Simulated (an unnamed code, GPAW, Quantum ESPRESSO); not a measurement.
# Bands by layer and vacuum level of monolayer T-TaSe2, part 2 of 8

Aim: the bands that angle-resolved photoemission would see on monolayer T-TaSe2, and the vacuum level. The plain 1×1 cell leaves out the charge-density wave that the real sheet forms. Spin–orbit coupling is left out of the bands unless a step names it.

unnamed code, Quantum ESPRESSO 7.5 and GPAW 26.7.0; DFT, LDA, plane-wave PAW, default files, scalar-relativistic (the session's first sound run).

So far, work function, upper face (eV): step 3 (relaxation) 4.92.

## (4) Layer-resolved bands, DOS and potential

The main run: bands along the zone's path, the projected DOS and the planar potential.

input.yaml reads:

```yaml
crystal:
  lattice:
    - [3.360697161, -3.0e-10, 0.0]
    - [-1.6803485803, 2.910449116, 0.0]
    - [0.0, 0.0, 18.255018111]
  atoms:
    - { symbol: Se, position: [0.3333333333, 0.6666666667, 0.5909665574] }
    - { symbol: Ta, position: [0.0, 0.0, 0.5], spin: -0.6 }
    - { symbol: Se, position: [0.6666666667, 0.3333333333, 0.4090334426] }
magnetization:
  spin_polarized: true
kpoints:
  mp_grid: { grid: [12, 12, 1] }
scf:
  occupations: { method: fermi_dirac, width: 0.05 }
  n_extra_bands: 8
hamiltonian:
  xc: lda
  pseudopotentials: { kind: paw }
output:
  forces: true
  write_potential: true
  volumetric_format: []
  efg: { contact_densities: true }
  dos:
    projected: true
    de: 0.05
    e_range: [-30, 12]
    method: { smearing: { sigma: 0.15, scheme: gaussian } }
  eigenstates:
    kpoints:
      - [0.33333333, 0.33333333, 0.0]
      - [0.31666667, 0.31666667, 0.0]
      - [0.3, 0.3, 0.0]
      - [0.28333333, 0.28333333, 0.0]
      - [0.26666667, 0.26666667, 0.0]
      - [0.25, 0.25, 0.0]
      # [... 40 more points ...]
      - [0.36666667, 0.26666667, 0.0]
      - [0.35, 0.3, 0.0]
    e_range: [-8.0, 4.0]
    unfold:
      supercell_matrix: [[1, 0, 0], [0, 1, 0], [0, 0, 1]]
      layers:
        axis: 3
        edges: [0.189916, 0.431775, 0.467132, 0.532868, 0.568225, 0.810084]
```

Started as:

```console
dft run input.yaml --threads 4 --pin off --max-ram 12288MiB --backend cpu --events-out ev --progress --plain --runs-dir out
```

Numbers of over 12 decimals in the logs are rounded to 6 here.

The log of the run:

```text
[...]
Crystal: 3 atoms, lattice volume = 178.555 Å³
Basis set: ecut = 420 eV, 3529 PW (Γ)
Bands: 31, of which v1, the nominal top of the filled ones, is band 23 counted from 1 (22 counted from 0)
Symmetry: 12 space group operations
[...]
k-points: 19 of 144
[...]
Starting moments: Σ|m| = 0.6 μB on 1 of 3 sites
[...]
SCF iter  10: F=-20451.400233 eV  HF=-20451.400233 eV  |F-HF|=2.55e-11  |Δ(HF+E_count)|=  1.49e-10  Δρ=1.15e-7 (↑6.42e-8 ↓1.15e-7)  dr2=2.47e-11  dr2_m=8.27e-12  M=-0.000 μB ∫|m|=0.000 μB  ethr=4.21e-12  ⟨swp⟩=12.3  Hψ=7623  notcnv=0
SCF 1 converged in 10 iterations: F = -20451.400233 eV  dr2 = 2.47e-11
[...]
NSCF: frozen V_eff on 48 k-points
SCF converged after 10 iterations
Magnetization: -0.0000 μB (22.5000 up, 22.5000 down)
Absolute magnetization: 0.0000 μB (∫|ρ↑−ρ↓|, with the PAW one-centre terms)
[...]
Per-site moments (μB) at R_I (Å): [(2.3906473082177197e-7, 1.053479), (-3.1871530673308297e-6, 1.053479), (2.3906473052128825e-7, 1.053479)]
Free energy (F): -20451.400233 eV
[...]
Internal energy: -20451.386664 eV  (E = F + TS)
E sigma→0 (E₀):  -20451.393449 eV
Entropy (-TS):   -0.013569 eV (-4.523 meV/atom)
Fermi energy:    1.099751 eV
[...]
--- Forces (eV/Å), atoms counted from 1 ---
  atom   1  Se     0.00000000    -0.00000000     0.10801332
  atom   2  Ta     0.00000000     0.00000000     0.00000000
  atom   3  Se    -0.00000000     0.00000000    -0.10801332
  max |Σ_I F_I| component: 1.39e-17 eV/Å
[...]
atom   1  Se V_zz =    -3.888746   η = 0.0000   by run symmetry: allowed
            electrostatic potential = -4702.712813 V   contact ρ = 261629.507913 e/Å³   contact ρ_s (e/Å³): all electrons +0.000007, valence +0.000007
  atom   2  Ta V_zz =   -19.798434   η = 0.0000   by run symmetry: allowed
[...]
atom   3  Se V_zz =    -3.888746   η = 0.0000   by run symmetry: allowed
[...]
--- Band table (eV; the first three rows and the last of 38) ---
  k-point 0 ↑: bands = [... 19 lower, -1.5378, 1.0659, 1.4220, 1.4220, 1.4568, 1.4568, 5.1890, 5.4381, ... 4 higher]
  k-point 1 ↑: bands = [... 19 lower, -1.0840, 0.2299, 0.7133, 1.1312, 1.9674, 2.1502, 4.8811, 5.3843, ... 4 higher]
  k-point 2 ↑: bands = [... 19 lower, -1.3270, -0.7308, 0.1279, 0.9505, 2.2416, 2.6968, 4.3258, 5.3484, ... 4 higher]
  k-point 18 ↓: bands = [... 19 lower, -2.3421, -2.2653, -2.2653, 2.6366, 2.6366, 2.8936, 5.4799, 5.4799, ... 4 higher]
```

Wall time 3.2 s (4 threads of AMD EPYC 9R45 (Zen 5), shared host); peak memory 0.69 GiB.

This step gave:

| Item | Value |
| --- | --- |
| free energy | -20451.4002 eV |
| energy at zero smearing | -20451.3934 eV |
| share of occupied states in no projected shell | 0.0101 of the occupied states in the window |
| DOS at the Fermi level | 1.562 states/eV/cell |

A(k,E), total, spin up over k along the path and E. Zero: Fermi level.

Ten even steps from '_' (0.03 eV⁻¹) to '@' (4.83 eV⁻¹), each cell a mean:
```
__..::::....::----::..______..::....::________....__....____
____::====--..__________________....______..--------::______
__::..____..::________________________::====::..::::--==..__
--..________..::..______________..::--==::____________::====
++++--..______..--==::______..------::__________________..++
__..--++++----::::::====::====::..____________________..::__
________..::--::....::==@@++::..____________________..::____
______________....::::**==**==--::..______________::..______
__________________..--::__..--::..::::::..______::..________
______________..::::::______....::----====++++++..__________
__________..::::::--..______..----::....____....::__________
______..::....--++::::::..::::::::..::::........::--..______
__..::::..::++--::----==**==----==------------::::----::..__
##**==--==--..::..__::--::--::____::__....::::::----==--++##
::--==**--......__::::______..::__....__..::......::==++--::
__..::....----::::..____________::::----::..::::::::..::::__
====::::--++++::__________________..::--::::::::::::::::====
==--::::--....::..______________..::::::..____________..::==
__..::..________..::::..__....::..______::..__________::::__
____________________..::::::..____________..::..::::::______
______________________________________________....__________
____________________________________________________________
```
Columns: k along the path (Å⁻¹) from 0 to 2.95; rows upwards: E (eV) from -7.7 to 3.7.

A(k,E), total, spin dn over k along the path and E. Zero: Fermi level.

Ten even steps from '_' (0.03 eV⁻¹) to '@' (4.83 eV⁻¹), each cell a mean:
```
__..::::....::----::..______..::....::________....__....____
____::====--..__________________....______..--------::______
__::..____..::________________________::====::..::::--==..__
--..________..::..______________..::--==::____________::====
++++--..______..--==::______..------::__________________..++
__..--++++----::::::====::====::..____________________..::__
________..::--::....::==@@++::..____________________..::____
______________....::::**==**==--::..______________::..______
__________________..--::__..--::..::::::..______::..________
______________..::::::______....::----====++++++..__________
__________..::::::--..______..----::....____....::__________
______..::....--++::::::..::::::::..::::........::--..______
__..::::..::++--::----==**==----==------------::::----::..__
##**==--==--..::..__::--::--::____::__....::::::----==--++##
::--==**--......__::::______..::__....__..::......::==++--::
__..::....----::::..____________::::----::..::::::::..::::__
====::::--++++::__________________..::--::::::::::::::::====
==--::::--....::..______________..::::::..____________..::==
__..::..________..::::..__....::..______::..__________::::__
____________________..::::::..____________..::..::::::______
______________________________________________....__________
____________________________________________________________
```
Columns: k along the path (Å⁻¹) from 0 to 2.95; rows upwards: E (eV) from -7.7 to 3.7.

A(k,E), top over k along the path and E. Zero: Fermi level.

Ten even steps from '0' (0.01 eV⁻¹) to '9' (2.13 eV⁻¹), each cell a mean:
```
002101234320002212200000001100
000222000000000021000011110000
000000100000000000011100001100
100000011000000012221000000121
332100013310001332100000000013
002333222244234210000000000010
000001111114951000000000001100
000000001125463221000000021000
000000000142013311211101210000
000000023320002223345565100000
000002432410001444211111200000
000132135333123332342111341000
113313532223532243234433345321
984354121012122012012233335579
345841220210001201201211124642
123123322100000022342223221221
653336520000000001243344444356
643331121000000012231110011136
012100001221011210002100001320
000000000012221000000222232100
000000000000000000000001100000
000000000000000000000000000000
```
Columns: k along the path (Å⁻¹) from 0 to 2.95; rows upwards: E (eV) from -7.7 to 3.7.

A(k,E), middle over k along the path and E. Zero: Fermi level.

Ten even steps from '_' (0.01 eV⁻¹) to '@' (2.92 eV⁻¹), each cell a mean:
```
__..==--::::--==--::..______..::..::::______..::::..::::..__
__..++%%%%++..__________________::..____..--##%%##**++..____
..==::....--==..____________________..==%%@@**==++##%%%%--..
##--________..==::______________::==**##--..________..==%%%%
@@%%++::..____..++++::______::======--..________________--%%
..::++####++==--::::++++::==++--..____________________..--..
________..====--::::::==@@++::..____________________::::____
____________....::::--++==++==----::______________::::______
__________________..::..__..::::..::--::..______::..________
________________......______....::::::--====----____________
____________..__..::__________......____________..__________
________..____::--..........::....____..______......________
____....__..--::::----==##++------::::::::::::....::::::..__
++==--::::::__......::--::--::..__..____........::..::::==++
....::==--________::::______..::________..::......::----::..
____..__..--::::::..____________::::::::::..::::::........__
::::..::::==++::__________________..::::........__......::::
..........__..--::______________..----::..______________....
________________..--::......::--::______..____________..____
____________________..::--::..____________............______
____________________________________________________________
____________________________________________________________
```
Columns: k along the path (Å⁻¹) from 0 to 2.95; rows upwards: E (eV) from -7.7 to 3.7.

Peaks of A(k,E) at the labelled points: for each region the eleven nearest the zero at most, each over 6 % of that point's highest, and the highest may be left out; weight and spread sum the levels within three half widths or 0.3 eV, so near peaks share levels. Peaks of the spectral function, the first 40 of 43 rows:

```csv
point,weight on,E (eV),A (1/eV),weight near the peak,rms spread of levels (eV)
K,total,-5.08,9.583,6,0.13
K,total,-3.38,12.13,6,0.036
K,total,1.54,9.601,6,0.121
K,top,-5.32,1.9,1.678,0.133
K,top,-5.08,2.583,1.678,0.133
K,top,-3.4,3.551,1.768,0.038
K,top,1.54,1.442,0.729,0.075
K,middle,-5.08,1.501,0.805,0.105
K,middle,-3.36,2.703,1.283,0.018
K,middle,1.54,4.908,3.253,0.125
Γ,total,-6.3,4.275,2,0
Γ,total,-2.92,9.464,6,0.136
Γ,total,0.34,17.37,10,0.15
Γ,top,-6.3,0.941,0.44,0
Γ,top,-2.9,1.511,1.188,0.144
Γ,top,-2.66,1.585,1.188,0.144
Γ,top,0.32,3.751,2.116,0.141
Γ,middle,-6.3,1.725,0.809,0
Γ,middle,-2.92,3.743,1.907,0.086
Γ,middle,0.36,5.061,2.877,0.154
M,total,-6.7,4.294,2,0
M,total,-4.92,4.51,2,0
M,total,-4.2,4.578,2,0
M,total,-3.2,4.642,2,0
M,total,-2.58,4.632,2,0
M,total,-1.24,8.43,4,0.019
M,total,2.72,4.653,2,0
M,total,3.18,4.655,2,0
M,top,-6.7,1.13,0.526,0
M,top,-4.92,1.569,0.71,0
M,top,-4.2,1.078,0.461,0
M,top,-3.2,1.056,0.446,0
M,top,-2.58,1.297,0.568,0
M,top,-1.22,2.19,1.035,0.018
M,top,3.18,0.458,0.212,0
M,middle,-6.7,0.731,0.339,0
M,middle,-4.92,0.418,0.159,0
M,middle,-4.2,1.523,0.697,0
M,middle,-3.2,0.93,0.394,0
M,middle,-2.58,0.95,0.408,0
```

The DOS has structure finer than the step of the table below, so its rows give means over 1 eV, whole bins alone (the curve runs from -16.8 to 5.42 eV). Peaks (eV: height): total -13.4: 4.04, -5.0: 4.69, -3.4: 3.61, -2.7: 3.57; Se 4p -5.0: 3.53, -3.4: 2.28, -2.6: 2.68, -2.2: 2.38; Ta 5d 1.1: 1.38, 1.8: 1.66, 2.4: 1.82, 3.1: 1.80; Se 4s -13.4: 3.25; Ta 6s -14.3: 0.183, -5.9: 0.217, -5.4: 0.188, 4.5: 0.390.

* holds the states left over by the projection beside any projected weight of its own. The DOS by E, zero at the Fermi level; means over each step; values in states/eV/cell:

```csv
E (eV),total,Se 4p,Ta 5d,Se 4s,Ta 6s,Ta 6p*
-16,0,0,0,0,0,0
-15,0.227,0.00531,4.8e-4,0.145,0.0748,5.9e-4
-14,1.15,0.0358,0.0588,0.902,0.139,0.00958
-13,2.62,0.0465,0.288,2.21,0.0577,0.0196
-12,0.00518,6.5e-5,1.9e-4,0.00484,1.7e-5,5.6e-5
-11,0,0,0,0,0,0
-10,0,0,0,0,0,0
-9,0,0,0,0,0,0
-8,0,0,0,0,0,0
-7,0.139,0.0818,0.0353,0.00175,0.0187,0.00135
-6,1.19,0.697,0.283,0.0567,0.140,0.0138
-5,2.36,1.63,0.510,0.0740,0.0948,0.0479
-4,2.52,1.63,0.729,0.0858,0.0360,0.0451
-3,3.12,2.05,0.919,0.0719,0.0209,0.0553
-2,1.90,1.45,0.345,0.0440,0.0135,0.0417
-1,1.04,0.599,0.407,0.0103,0.00440,0.0216
0,1.44,0.516,0.881,0.00593,0.00395,0.0327
1,1.44,0.559,0.821,0.00744,0.0170,0.0390
2,1.59,0.346,1.16,0.00566,0.0341,0.0501
3,2.04,0.370,1.45,0.0362,0.0598,0.128
4,2.16,0.727,0.929,0.0666,0.110,0.329
```

This run's widths, added to any smearing of the DOS itself: Gaussian 0.3 eV, Lorentzian 0.2 eV plus 0.05 an eV of depth. Table of intensity by binding energy, zero at the Fermi level; values in % of the maximum within 13 eV:

```csv
binding energy (eV),21.2 eV,40.8 eV,1486.7 eV,5414.7 eV
-1,2.35,2.60,2.39,1.89
0,34.2,44.6,30.9,24.2
1,44.1,48.6,42.3,32.1
2,66.8,57.0,69.1,51.1
3,99.7,99.9,99.2,74.9
4,84.3,83.2,86.0,66.1
5,75.6,67.4,79.0,60.1
6,35.8,34.4,38.9,31.7
7,7.88,7.75,8.84,7.34
8,2.25,2.41,3.20,2.99
9,1.21,1.55,2.55,2.73
10,0.783,1.42,3.00,3.60
11,0.554,1.93,5.16,6.66
12,-,5.03,15.7,21.1
13,-,25.1,76.9,104
14,-,12.8,44.9,61.3
15,-,3.33,13.5,18.8
16,-,1.25,4.24,5.74
```

Maxima picked by a test of local sharpness, so broad peaks and shoulders can be missing; peaks within 0.45 eV of a curve's cut are left out. Valence peaks, by row:

```csv
photon energy (eV),binding energy (eV),height (% of the maximum within 13 eV),main shell,its share (%)
21.2,4.95,76.7,Se 4p,57.78
21.2,2.9,100,Ta 5d,51.09
21.2,1.15,47.39,Ta 5d,56.11
21.2,0.3,54.61,Ta 5d,74.89
40.8,13.25,28.19,Ta 5d,66.59
40.8,4.95,68.26,Ta 5d,72.82
40.8,3,100,Ta 5d,80.25
40.8,1.1,49.94,Ta 5d,83.71
40.8,0.3,68.71,Ta 5d,91.76
1487,13.25,84.15,Se 4s,85.52
1487,4.95,79.9,Se 4p,61.01
1487,3.35,100,Se 4p,52.58
1487,2.9,99.64,Se 4p,53.82
1487,1.2,46.18,Se 4p,51.39
1487,0.3,49.83,Ta 5d,68.52
5415,13.25,113,Se 4s,90.65
5415,4.95,60.58,Se 4p,53.2
5415,3.35,76.21,Se 4p,45.61
5415,1.2,34.55,Ta 5d,50.27
5415,0.3,38.59,Ta 5d,71.61
```

(Continued in part 3 of 8.)

[Logs are printed without paths, hosts, clocks, repeated set-up lines and the standing remarks that a program may print on its own settings, such as how far it seeks lower states.]

[Hosts, paths, dates, database ids (printed as entryN), source tags and the programs' standing remarks are cut or masked in the printed files.]

[Maps of the electrostatic potential energy from the unnamed code leave out the sawtooth potential of an applied field or a dipole correction, so their vacuum need not be flat; work functions include it.]
